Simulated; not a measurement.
**Cs2CeCl6 (P-3m1): V_Cs, q = 0**

Wanted: the geometry of V_Cs at charge 0 in Cs2CeCl6 (P-3m1), and the states that it brings. We take a cell of 54 host atoms with 1 Cs taken out.

Method: plane-wave PAW DFT, PBEsol+U (5 eV) and PBE0; relaxation and single points of a defect supercell.

In doubt: a part-filled 4f shell, where there is one, can sit in one of many states, so energies may not be the lowest and differences between runs may mislead; derivatives with an open 4f shell can jump between states, which bears on forces and vibrations.

**1. The structure**

The cell holds 53 atoms: 11 Cs, 6 Ce and 36 Cl. Cell: a = 12.867 Å, b = 12.867 Å, c = 12.031 Å, α = 90.0°, β = 90.0°, γ = 120.0°. It derives from Cs2CeCl6 (space group P-3m1). Nearest the centre at fractional (0.667, 0.667, 0.368): Cl20 at 3.66 Å, Cl25 at 3.66 Å, Cl23 at 3.66 Å, Cl47 at 3.69 Å, Cl52 at 3.69 Å, Cl50 at 3.69 Å, Cl17 at 3.72 Å, Cl12 at 3.72 Å.

As a file:

```xyz
53
Lattice="11.1430 6.4334 0.0000 -11.1430 6.4334 0.0000 0.0000 0.0000 12.0314" Properties=species:S:1:pos:R:3 pbc="T T T"
Cs   -7.4286    4.2889    1.5885
Cs    0.0000    4.2889    1.5885
Cs    7.4286    4.2889    1.5885
Cs   -3.7143    2.1445    4.4272
Cs    3.7143    2.1445    4.4272
Ce    0.0000    0.0000    0.0000
Ce   -3.7143    6.4334    0.0000
Ce    3.7143    6.4334    0.0000
Cl    0.0000    2.1776    4.5753
Cl   -3.7143    8.6110    4.5753
Cl    3.7143    8.6110    4.5753
Cl   -9.2571    5.3446    4.5753
Cl   -1.8284    5.3446    4.5753
Cl    5.6002    5.3446    4.5753
Cl   -5.6002    5.3446    4.5753
Cl    1.8284    5.3446    4.5753
Cl    9.2571    5.3446    4.5753
Cl   -3.7143    4.2558    1.4404
Cl    3.7143    4.2558    1.4404
Cl    0.0000   10.6892    1.4404
Cl   -1.8859    1.0888    1.4404
Cl   -5.6002    7.5222    1.4404
Cl    1.8284    7.5222    1.4404
Cl    1.8859    1.0888    1.4404
Cl   -1.8284    7.5222    1.4404
Cl    5.6002    7.5222    1.4404
Cs   -7.4286    4.2889    7.6042
Cs    0.0000    4.2889    7.6042
Cs    7.4286    4.2889    7.6042
Cs   -3.7143    2.1445   10.4429
Cs    3.7143    2.1445   10.4429
Cs    0.0000    8.5778   10.4429
Ce    0.0000    0.0000    6.0157
Ce   -3.7143    6.4334    6.0157
Ce    3.7143    6.4334    6.0157
Cl    0.0000    2.1776   10.5910
Cl   -3.7143    8.6110   10.5910
Cl    3.7143    8.6110   10.5910
Cl   -9.2571    5.3446   10.5910
Cl   -1.8284    5.3446   10.5910
Cl    5.6002    5.3446   10.5910
Cl   -5.6002    5.3446   10.5910
Cl    1.8284    5.3446   10.5910
Cl    9.2571    5.3446   10.5910
Cl   -3.7143    4.2558    7.4561
Cl    3.7143    4.2558    7.4561
Cl    0.0000   10.6892    7.4561
Cl   -1.8859    1.0888    7.4561
Cl   -5.6002    7.5222    7.4561
Cl    1.8284    7.5222    7.4561
Cl    1.8859    1.0888    7.4561
Cl   -1.8284    7.5222    7.4561
Cl    5.6002    7.5222    7.4561
```

The host's dielectric constants go in as inputs: (3.27, 3.27, 3.08) for the electrons alone, (9.02, 9.02, 7.33) with the ions, from a response run on this crystal (DFPT, PBEsol+U) at that run's own cell.

The cell's shortest repeat is 12.0 Å.

Spin is on, and the cell's moment is fixed at 1 μB.

**2. Geometry, PBEsol+U (5 eV)**

Random displacements of about 0.05 Å break the site symmetry at the start, so that the relaxation can reach a distorted minimum if there is one. Forces are taken at the zone centre alone. The electron count is odd, so at least one spin is unpaired; this run locks the moment at 1 μB.

File q0_M1.relax/input.yaml:

```yaml
crystal:
  lattice:
    - [11.14295286, 6.43338689, 0.0]
    - [-11.1429529, 6.4333868, 0.0]
    - [0.0, 0.0, 6.01569771]
  atoms:
    - { symbol: Cs, position: [0.0, 0.666667, 0.264066] }
    - { symbol: Cs, position: [0.333333, 0.333333, 0.264066] }
    - { symbol: Cs, position: [0.666667, 0.0, 0.264066] }
    - { symbol: Cs, position: [0.0, 0.333333, 0.735934] }
    - { symbol: Cs, position: [0.333333, 0.0, 0.735934] }
    - { symbol: Cs, position: [0.666667, 0.666667, 0.735934] }
    - { symbol: Ce, position: [0.0, 0.0, 0.0] }
    - { symbol: Ce, position: [0.333333, 0.666667, 0.0] }
    - { symbol: Ce, position: [0.666667, 0.333333, 0.0] }
    - { symbol: Cl, position: [0.169244, 0.169244, 0.760562] }
    - { symbol: Cl, position: [0.502577, 0.83591, 0.760562] }
    - { symbol: Cl, position: [0.83591, 0.502577, 0.760562] }
    - { symbol: Cl, position: [0.0, 0.830756, 0.760562] }
    - { symbol: Cl, position: [0.333333, 0.497423, 0.760562] }
    - { symbol: Cl, position: [0.666667, 0.16409, 0.760562] }
    - { symbol: Cl, position: [0.16409, 0.666667, 0.760562] }
    - { symbol: Cl, position: [0.497423, 0.333333, 0.760562] }
    - { symbol: Cl, position: [0.830756, 0.0, 0.760562] }
    - { symbol: Cl, position: [0.16409, 0.497423, 0.239438] }
    - { symbol: Cl, position: [0.497423, 0.16409, 0.239438] }
    - { symbol: Cl, position: [0.830756, 0.830756, 0.239438] }
    - { symbol: Cl, position: [0.0, 0.169244, 0.239438] }
    - { symbol: Cl, position: [0.333333, 0.83591, 0.239438] }
    - { symbol: Cl, position: [0.666667, 0.502577, 0.239438] }
    - { symbol: Cl, position: [0.169244, 0.0, 0.239438] }
    - { symbol: Cl, position: [0.502577, 0.666667, 0.239438] }
    - { symbol: Cl, position: [0.83591, 0.333333, 0.239438] }
  supercell: [1, 1, 2]
  defects: [{ vacancy: 5 }]
basis:
  ecutwfc: 420
  xc_grid: 2
hamiltonian:
  xc: pbesol
  hubbard:
    sites: [{ species: Ce, l: f, u_eff: 5.0 }]
    projectors: ortho-atomic
  pseudopotentials: { kind: paw, paw: { folder: soft_1 }, xc_functional: pbe }
kpoints:
  mp_grid: { grid: [1, 1, 1] }
magnetization:
  spin_polarized: true
  initial_magnetization: 1
  spin_locking: { lock_magnetization: hard }
scf:
  occupations: { method: fixed }
  max_iter: 100
output:
  forces: true
  charged_corrections:
    epsilon: [3.27, 3.27, 3.08]
    static_epsilon: [9.02, 9.02, 7.33]
    defect_position: [0.666667, 0.666667, 0.367967]
relax:
  f_tol: 0.02
  max_steps: 60
  random_displacement: { amplitude: 0.05, seed: 1802 }
checkpoint:
  write: "../q0_M1.relax.run"
  compress: false
  write_wavefunctions: true
  write_every: 100000
```

Run with:

```sh
dft run input.yaml --threads 4 --pin off --max-ram 17899MiB --backend cpu --events-out ev --progress --plain --runs-dir out
```

Numbers of over 12 decimals in the logs are rounded to 6 here.

Output:

```text
[... repeated set-up lines and file paths are left out, and long positions are rounded to six places ...]
Engine: dft, aarch64-unknown-linux-gnu
Pseudopotentials: kind: paw
Pseudopotential: Cs, paw, valence charge 9, recommended cutoff 420 eV (normal), soft_1/Cs.paw
Pseudopotential: Ce, paw, valence charge 12, recommended cutoff 420 eV (normal), soft_1/Ce.paw
Pseudopotential: Cl, paw, valence charge 7, recommended cutoff 420 eV (normal), soft_1/Cl.paw
Functional definition: PBEsol
  exchange = pbesol_x
  correlation = pbesol_c
Crystal: 53 atoms, lattice volume = 1724.988 Å³
Basis set: ecut = 420 eV, 33845 PW (Γ), exchange–correlation on 180×180×162 points (8 copies of the dense FFT grid, shifted against one another)
Bands: 265, of which v1, the nominal top of the filled ones, is band 212 counted from 1 (211 counted from 0)
Symmetry: 1 space group operations
k-points: 1
Non-local potential: Cs, projectors of the file, l = 0: 3, l = 1: 2, l = 2: 2, l = 3: 2
Non-local potential: Ce, projectors of the file, l = 0: 3, l = 1: 2, l = 2: 2, l = 3: 3
Non-local potential: Cl, projectors of the file, l = 0: 2, l = 1: 2, l = 2: 1
PAW form: soft (Blöchl's): semilocal exchange-correlation on the pseudo side does not see the compensation charge
PAW frozen core: Cs, regenerated for the run's functional, and the local potential with it (the file was generated under x = pbe(κ = 0.804, μ = 0.219515), c = pbe(β = 0.066725))
PAW frozen core: Ce, regenerated for the run's functional, and the local potential with it (the file was generated under x = pbe(κ = 0.804, μ = 0.219515), c = pbe(β = 0.066725))
PAW frozen core: Cl, regenerated for the run's functional, and the local potential with it (the file was generated under x = pbe(κ = 0.804, μ = 0.219515), c = pbe(β = 0.066725))
PAW one-centre angular grid: Cs, 194 points (default); XC on 64 Gauss nodes
PAW one-centre angular grid: Ce, 590 points (default); XC on 64 Gauss nodes
PAW one-centre angular grid: Cl, 110 points (default); XC on 64 Gauss nodes
Initial density: superposition of atomic densities (chi_scale 0.1, normalization cell, long waves kept (reshape's long-wave potential 0.27 eV rms))
Starting moments: Σ|m| = 1 μB on 53 of 53 sites
Initial wavefunctions: pseudopotential atomic-orbital guess
Functional: x = pbesol(κ = 0.804, μ = 0.123457), c = pbesol(β = 0.046)
SCF iter   1: F=—  HF=-138667.738674 eV  |F-HF|=—  |Δ(HF+E_count)|=         —  Δρ=7.18e-2 (↑7.18e-2 ↓6.54e-2)  dr2=7.72e2  dr2_m=1.22e0  M=1.000 μB ∫|m|=1.089 μB  β_m=0.30  ethr=3.10e-3  ⟨swp⟩=5.0  Hψ=1720  notcnv=0  defer=80
preconditioner: auto → Resta (q_TF=auto, 2.158 Å⁻¹)  ε∞=8.3  [insulator: Δε(μ)=0.036 eV  Ē_g=6.198 eV  n_scr=278 (ndim 8)  ℏωp=16.8 eV  f_vac=0.020  ε∞_Penn≈8.3]
spin=Collinear: Resta preconditioning applied to the charge; magnetization (m = ρ↑ − ρ↓) channel mixes plain (no charge-response kernel on spin).
SCF iter   2: F=—  HF=-138676.321916 eV  |F-HF|=—  |Δ(HF+E_count)|=    8.58e0  Δρ=3.38e-2 (↑3.38e-2 ↓3.18e-2)  dr2=9.11e1  dr2_m=1.54e-1  M=1.000 μB ∫|m|=1.031 μB  β_m=0.26  ethr=3.10e-3  ⟨swp⟩=6.0  Hψ=1477  notcnv=0  defer=94
SCF iter   3: F=—  HF=-138657.309530 eV  |F-HF|=—  |Δ(HF+E_count)|=    1.90e1  Δρ=2.58e-2 (↑2.58e-2 ↓2.43e-2)  dr2=5.28e1  dr2_m=1.10e-1  M=1.000 μB ∫|m|=1.069 μB  β_m=0.38  ethr=3.10e-3  ⟨swp⟩=4.5  Hψ=1091  notcnv=0  defer=80
SCF iter   4: F=—  HF=-138639.268776 eV  |F-HF|=—  |Δ(HF+E_count)|=    1.80e1  Δρ=1.05e-2 (↑8.07e-3 ↓1.05e-2)  dr2=1.70e1  dr2_m=1.23e-1  M=1.000 μB ∫|m|=1.307 μB  β_m=0.57  ethr=3.10e-3  ⟨swp⟩=4.5  Hψ=1433  notcnv=0  defer=86
SCF iter   5: F=—  HF=-138707.404565 eV  |F-HF|=—  |Δ(HF+E_count)|=    6.81e1  Δρ=1.83e-1 (↑1.83e-1 ↓1.83e-1)  dr2=4.25e3  dr2_m=6.07e-2  M=1.000 μB ∫|m|=1.670 μB  β_m=0.32  ethr=3.10e-3  ⟨swp⟩=3.5  Hψ=1255  notcnv=0  defer=96  recentre
SCF iter   6: F=—  HF=-138657.860068 eV  |F-HF|=—  |Δ(HF+E_count)|=    4.95e1  Δρ=1.58e-1 (↑1.54e-1 ↓1.58e-1)  dr2=2.90e3  dr2_m=3.83e-1  M=1.000 μB ∫|m|=2.718 μB  β_m=0.55  ethr=3.10e-3  ⟨swp⟩=4.0  Hψ=1093  notcnv=1  defer=76
SCF iter   7: F=—  HF=-138638.139432 eV  |F-HF|=—  |Δ(HF+E_count)|=    1.97e1  Δρ=2.00e-2 (↑1.90e-2 ↓2.00e-2)  dr2=4.33e1  dr2_m=1.38e-1  M=1.000 μB ∫|m|=1.404 μB  β_m=0.45  ethr=3.10e-3  ⟨swp⟩=4.0  Hψ=1039  notcnv=0  defer=86
SCF iter   8: F=—  HF=-138640.836737 eV  |F-HF|=—  |Δ(HF+E_count)|=    2.70e0  Δρ=1.49e-2 (↑1.24e-2 ↓1.49e-2)  dr2=2.04e1  dr2_m=1.93e-1  M=1.000 μB ∫|m|=1.187 μB  β_m=0.36  ethr=3.10e-3  ⟨swp⟩=4.5  Hψ=1511  notcnv=0  defer=93
SCF iter   9: F=—  HF=-138637.716554 eV  |F-HF|=—  |Δ(HF+E_count)|=    3.12e0  Δρ=1.00e-2 (↑8.92e-3 ↓1.00e-2)  dr2=9.97e0  dr2_m=5.29e-2  M=1.000 μB ∫|m|=1.152 μB  β_m=0.48  ethr=3.10e-3  ⟨swp⟩=2.0  Hψ=462  notcnv=0  defer=92
SCF iter  10: F=—  HF=-138636.407280 eV  |F-HF|=—  |Δ(HF+E_count)|=    1.31e0  Δρ=6.91e-3 (↑4.48e-3 ↓6.91e-3)  dr2=3.86e0  dr2_m=1.06e-1  M=1.000 μB ∫|m|=1.206 μB  β_m=0.49  ethr=2.36e-3  ⟨swp⟩=2.5  Hψ=968  notcnv=0  defer=96
SCF iter  11: F=—  HF=-138636.258255 eV  |F-HF|=—  |Δ(HF+E_count)|=   1.49e-1  Δρ=5.18e-3 (↑4.59e-3 ↓5.18e-3)  dr2=2.66e0  dr2_m=1.63e-2  M=1.000 μB ∫|m|=1.227 μB  β_m=0.42  ethr=9.14e-4  ⟨swp⟩=7.0  Hψ=860  notcnv=0  defer=103
SCF iter  12: F=—  HF=-138636.181882 eV  |F-HF|=—  |Δ(HF+E_count)|=   7.64e-2  Δρ=3.94e-3 (↑3.78e-3 ↓3.94e-3)  dr2=1.76e0  dr2_m=7.12e-3  M=1.000 μB ∫|m|=1.188 μB  β_m=0.43  ethr=6.29e-4  ⟨swp⟩=6.0  Hψ=618  notcnv=0  defer=105
SCF iter  13: F=—  HF=-138636.085780 eV  |F-HF|=—  |Δ(HF+E_count)|=   9.61e-2  Δρ=3.18e-3 (↑3.01e-3 ↓3.18e-3)  dr2=1.13e0  dr2_m=4.96e-3  M=1.000 μB ∫|m|=1.180 μB  β_m=0.37  ethr=4.17e-4  ⟨swp⟩=3.0  Hψ=610  notcnv=0  defer=105
SCF iter  14: F=—  HF=-138636.151853 eV  |F-HF|=—  |Δ(HF+E_count)|=   6.61e-2  Δρ=3.52e-3 (↑3.41e-3 ↓3.52e-3)  dr2=1.42e0  dr2_m=2.56e-3  M=1.000 μB ∫|m|=1.170 μB  β_m=0.08  ethr=2.66e-4  ⟨swp⟩=7.0  Hψ=913  notcnv=0  defer=104
SCF iter  15: F=—  HF=-138636.025562 eV  |F-HF|=—  |Δ(HF+E_count)|=   1.26e-1  Δρ=2.45e-3 (↑2.35e-3 ↓2.45e-3)  dr2=6.79e-1  dr2_m=3.26e-3  M=1.000 μB ∫|m|=1.194 μB  β_m=0.35  ethr=2.66e-4  ⟨swp⟩=5.5  Hψ=633  notcnv=0  defer=88
SCF iter  16: F=—  HF=-138636.014461 eV  |F-HF|=—  |Δ(HF+E_count)|=   1.11e-2  Δρ=2.87e-3 (↑2.44e-3 ↓2.87e-3)  dr2=7.88e-1  dr2_m=8.09e-3  M=1.000 μB ∫|m|=1.229 μB  β_m=0.32  ethr=1.60e-4  ⟨swp⟩=7.0  Hψ=1701  notcnv=0  defer=93
SCF iter  17: F=—  HF=-138635.951038 eV  |F-HF|=—  |Δ(HF+E_count)|=   6.34e-2  Δρ=9.95e-4 (↑8.04e-4 ↓9.95e-4)  dr2=8.92e-2  dr2_m=1.93e-3  M=1.000 μB ∫|m|=1.225 μB  β_m=0.39  ethr=1.60e-4  ⟨swp⟩=6.5  Hψ=1197  notcnv=0  defer=100
[...]
relax step   2: F+E_penalty+E_count = -138636.25060184 eV  Δ(F+E_penalty+E_count) = -3.027e-1 eV  max|allowed force component| = 1.793e-1 eV/Å  Δτ_max = 0.1176 Å  (9 SCF iters, dr2 threshold 5.47e-5 eV, accepted)
relax step   3: F+E_penalty+E_count = -138636.29047058 eV  Δ(F+E_penalty+E_count) = -3.987e-2 eV  max|allowed force component| = 3.913e-2 eV/Å  Δτ_max = 0.0936 Å  (11 SCF iters, dr2 threshold 2.01e-6 eV, accepted)
SCF iter   1: F=—  HF=-138636.296312 eV  |F-HF|=—  |Δ(HF+E_count)|=         —  Δρ=3.75e-4 (↑3.53e-4 ↓3.75e-4)  dr2=1.20e-2  dr2_m=5.36e-5  M=1.000 μB ∫|m|=1.206 μB  β_m=0.30  ethr=6.52e-5  ⟨swp⟩=4.5  Hψ=1167  notcnv=0  defer=87
SCF iter   2: F=—  HF=-138636.294461 eV  |F-HF|=—  |Δ(HF+E_count)|=   1.85e-3  Δρ=2.53e-4 (↑2.46e-4 ↓2.53e-4)  dr2=5.47e-3  dr2_m=1.20e-5  M=1.000 μB ∫|m|=1.206 μB  β_m=0.58  ethr=2.83e-6  ⟨swp⟩=2.0  Hψ=568  notcnv=0  defer=94
SCF iter   3: F=—  HF=-138636.293347 eV  |F-HF|=—  |Δ(HF+E_count)|=   1.11e-3  Δρ=1.79e-4 (↑1.70e-4 ↓1.79e-4)  dr2=3.55e-3  dr2_m=1.07e-6  M=1.000 μB ∫|m|=1.204 μB  β_m=0.44  ethr=1.29e-6  ⟨swp⟩=3.5  Hψ=902  notcnv=0  defer=100
SCF iter   4: F=—  HF=-138636.292968 eV  |F-HF|=—  |Δ(HF+E_count)|=   3.79e-4  Δρ=4.88e-5 (↑4.69e-5 ↓4.88e-5)  dr2=2.01e-4  dr2_m=1.03e-6  M=1.000 μB ∫|m|=1.206 μB  β_m=0.54  ethr=8.39e-7  ⟨swp⟩=3.0  Hψ=556  notcnv=0  defer=95
SCF iter   5: F=—  HF=-138636.292968 eV  |F-HF|=—  |Δ(HF+E_count)|=   1.91e-7  Δρ=1.86e-5 (↑1.64e-5 ↓1.86e-5)  dr2=4.01e-5  dr2_m=3.62e-7  M=1.000 μB ∫|m|=1.206 μB  β_m=0.63  ethr=4.75e-8  ⟨swp⟩=2.0  Hψ=663  notcnv=0  defer=95
SCF iter   6: F=—  HF=-138636.292579 eV  |F-HF|=—  |Δ(HF+E_count)|=   3.89e-4  Δρ=7.16e-6 (↑6.76e-6 ↓7.16e-6)  dr2=5.97e-6  dr2_m=1.98e-8  M=1.000 μB ∫|m|=1.206 μB  β_m=0.77  ethr=9.48e-9  ⟨swp⟩=2.0  Hψ=799  notcnv=0  defer=63
SCF iter   7: F=—  HF=-138636.292580 eV  |F-HF|=—  |Δ(HF+E_count)|=   1.82e-6  Δρ=7.77e-6 (↑6.51e-6 ↓7.77e-6)  dr2=6.19e-6  dr2_m=2.96e-8  M=1.000 μB ∫|m|=1.206 μB  β_m=0.67  ethr=1.41e-9  ⟨swp⟩=2.0  Hψ=852  notcnv=0  defer=63
SCF iter   8: F=—  HF=-138636.292581 eV  |F-HF|=—  |Δ(HF+E_count)|=   1.82e-7  Δρ=5.82e-6 (↑5.73e-6 ↓5.82e-6)  dr2=4.08e-6  dr2_m=1.25e-9  M=1.000 μB ∫|m|=1.206 μB  β_m=0.52  ethr=1.41e-9  ⟨swp⟩=2.0  Hψ=850  notcnv=0  defer=63
SCF iter   9: F=—  HF=-138636.292580 eV  |F-HF|=—  |Δ(HF+E_count)|=   2.09e-7  Δρ=1.89e-6 (↑1.89e-6 ↓1.89e-6)  dr2=4.57e-7  dr2_m=3.75e-10  M=1.000 μB ∫|m|=1.206 μB  β_m=0.76  ethr=9.65e-10  ⟨swp⟩=1.5  Hψ=518  notcnv=0  defer=63
iter 10 did not close the SCF: its close was put off for a magnetic moment that had not settled (scf_convergence_deferred on its scf_iter line)
SCF iter  10: F=-138636.292580 eV  HF=-138636.292580 eV  |F-HF|=2.97e-8  |Δ(HF+E_count)|=   3.22e-8  Δρ=6.60e-7 (↑4.86e-7 ↓6.60e-7)  dr2=4.13e-8  dr2_m=5.83e-10  M=1.000 μB ∫|m|=1.206 μB  β_m=0.73  ethr=2.36e-11  ⟨swp⟩=2.5  Hψ=1846  notcnv=0
SCF iter  11: F=-138636.292580 eV  HF=-138636.292580 eV  |F-HF|=1.38e-8  |Δ(HF+E_count)|=   1.37e-9  Δρ=3.26e-7 (↑2.85e-7 ↓3.26e-7)  dr2=1.26e-8  dr2_m=6.85e-11  M=1.000 μB ∫|m|=1.206 μB  ethr=9.75e-12  ⟨swp⟩=2.0  Hψ=1288  notcnv=0
SCF 4 converged in 11 iterations: F = -138636.292580 eV  dr2 = 1.26e-8
relax step   4: F+E_penalty+E_count = -138636.29258043 eV  Δ(F+E_penalty+E_count) = -2.110e-3 eV  max|allowed force component| = 6.924e-3 eV/Å  Δτ_max = 0.0215 Å  (11 SCF iters, accepted)
NSCF: frozen V_eff on 1 k-points
the band table was solved once a step of the walk had ended and its energy, with any forces and stress, was formed, with the checks that follow a solve (1553 applications of the Hamiltonian). They found nothing against the state; [...]
SCF converged after 11 iterations
Stability checked in part: among states of this total moment the steps that led to this state did not find it unstable. No probe was made; neither looks for a lower state of another moment (fixed_total_moment; see scf.lower_state_search)
Magnetization: 1.0000 μB (212.0000 up, 211.0000 down)
Absolute magnetization: 1.2062 μB (∫|ρ↑−ρ↓|, with the PAW one-centre terms)
Spin contamination: 0.0008 ħ² per cell (⟨S²⟩ above its minimum at these occupations)
Per-site moments (μB) at R_I (Å): [(-0.000159558, 1.485217), (-0.000158975, 1.485796), (-0.000160173, 1.485844), [... 50 left out ...]
Free energy (F): -138636.292580 eV
Harris-Foulkes:  -138636.292580 eV  (|F-HF|=1.38e-8)
Internal energy: -138636.292580 eV  (E = F + TS)
E sigma→0 (E₀):  -138636.292580 eV
Fermi energy:    2.034248 (↑ 2.034248, ↓ 2.016807) eV
--- Per-component energies (eV) ---
  E_band       = -2033.238181
  E_kinetic    = 8519.550259
  E_local      = -16961.342261  (includes V_loc(G=0)·N_el)
  E_nonlocal   = 1957.714984
  E_hartree    = 5929.610222
  E_xc         = -6679.157557
  E_vxc        = -6738.406353  (∫ρ·V_xc dr)
  E_hubbard    = 10.963974  (on-site DFT+U / exact-exchange correction)
  E_vhub       = 9.876257  (the Hubbard potential's part of the band-sum identity)
  E_paw        = -110727.524833  (= ΣΔE_a)
  E_vpaw       = -679.857343  (= ΣTr[D̂ρ^β])
  E_aug_tail   = 0.003965  (compensation charges beyond the density's cutoff)
  E_ewald      = -20691.875795
  E_core_change = 5.764461  (= ΣΔE_core)
  E_smearing   = -0.000000  (= −TS)
  E_closure    = 0.000000  (closes the sum)
  Σ components = -138636.292580   (vs F -138636.292580, Δ=0.00e0)
--- Forces (eV/Å), atoms counted from 1 ---
  atom   1  Cs     0.00073899     0.00051290     0.00148523
  atom   2  Cs     0.00075283    -0.00190383     0.00222206
  [... 7 atoms left out ...]
  atom  10  Cl    -0.00149777    -0.00232986    -0.00001039
  atom  11  Cl     0.00148142    -0.00083402    -0.00056156
  atom  12  Cl    -0.00094598     0.00151957    -0.00126221
  [... 4 atoms left out ...]
  atom  17  Cl     0.00037188     0.00307223    -0.00058362
  [... 2 atoms left out ...]
  atom  20  Cl    -0.00022559     0.00346592    -0.00133751
  [... 2 atoms left out ...]
  atom  23  Cl     0.00235152    -0.00071025    -0.00075657
  [... 1 atom left out ...]
  atom  25  Cl    -0.00248252    -0.00173473    -0.00280331
  [... 21 atoms left out ...]
  atom  47  Cl     0.00012930    -0.00337420     0.00106955
  [... 2 atoms left out ...]
  atom  50  Cl    -0.00257502     0.00123680     0.00079207
  [... 1 atom left out ...]
  atom  52  Cl     0.00239731     0.00017731    -0.00052365
  [... 1 atom left out ...]
  max |Σ_I F_I| component: 1.10e-5 eV/Å
--- Band table (eV) ---
  k-point 0 ↑: bands = ["-31.8451", "-31.8450", "-31.8448", "-31.8354", [... 257 left out ...] "7.0763", "7.0767", "7.0833", "7.1160"]
  k-point 0 ↓: bands = ["-31.8493", "-31.8491", "-31.8490", "-31.8422", [... 257 left out ...] "7.0794", "7.0797", "7.0859", "7.1155"]
Occupation matrices written to <dir>
--- The result so far, ahead of a search for a lower minimum behind the relaxation; the run's own can be another ---
--- Relaxed structure (4 steps of the walk, 4 accepted, 0 SCFs on fresh bases) ---
  F+E_penalty+E_count = -138636.29258043 eV   max|allowed force component| = 6.924e-3 eV/Å
  atoms:
    - { symbol: Cs, position: [-0.006643, 0.666547, 0.136153] }
    - { symbol: Cs, position: [0.339250, 0.339729, 0.136037] }
    [... 7 atoms left out ...]
    - { symbol: Cl, position: [0.499570, 0.842535, 0.382045] }
    - { symbol: Cl, position: [0.842158, 0.499791, 0.382007] }
    - { symbol: Cl, position: [0.009107, 0.833376, 0.382105] }
    [... 4 atoms left out ...]
    - { symbol: Cl, position: [0.832980, 0.008917, 0.382019] }
    [... 2 atoms left out ...]
    - { symbol: Cl, position: [0.832977, 0.833120, 0.117045] }
    [... 2 atoms left out ...]
    - { symbol: Cl, position: [0.666216, 0.499920, 0.116947] }
    [... 1 atom left out ...]
    - { symbol: Cl, position: [0.499447, 0.666713, 0.117125] }
    [... 21 atoms left out ...]
    - { symbol: Cl, position: [0.834829, 0.834984, 0.625792] }
    [... 2 atoms left out ...]
    - { symbol: Cl, position: [0.666277, 0.498117, 0.625749] }
    [... 1 atom left out ...]
    - { symbol: Cl, position: [0.498062, 0.666850, 0.625861] }
    [... 54 atoms left out ...]
```

Elapsed: 3 min, on 4 threads of Arm Neoverse V2, shared host; peak memory 2.8 GiB.

(Continued in part 2 of 3.)

[Logs are printed without paths, hosts, clocks, repeated set-up lines and the standing remarks that a program may print on its own settings, such as how far it seeks lower states.]

[Hosts, paths, dates, database ids (printed as entryN), source tags and the programs' standing remarks are cut or masked in the printed files.]

[A defect's name tells the site on which it was built; relaxed atoms can leave that site.]

[For some hosts the program warned that the k-mesh of the response run may be too coarse for force constants and the static dielectric constant; such warnings are not shown here.]
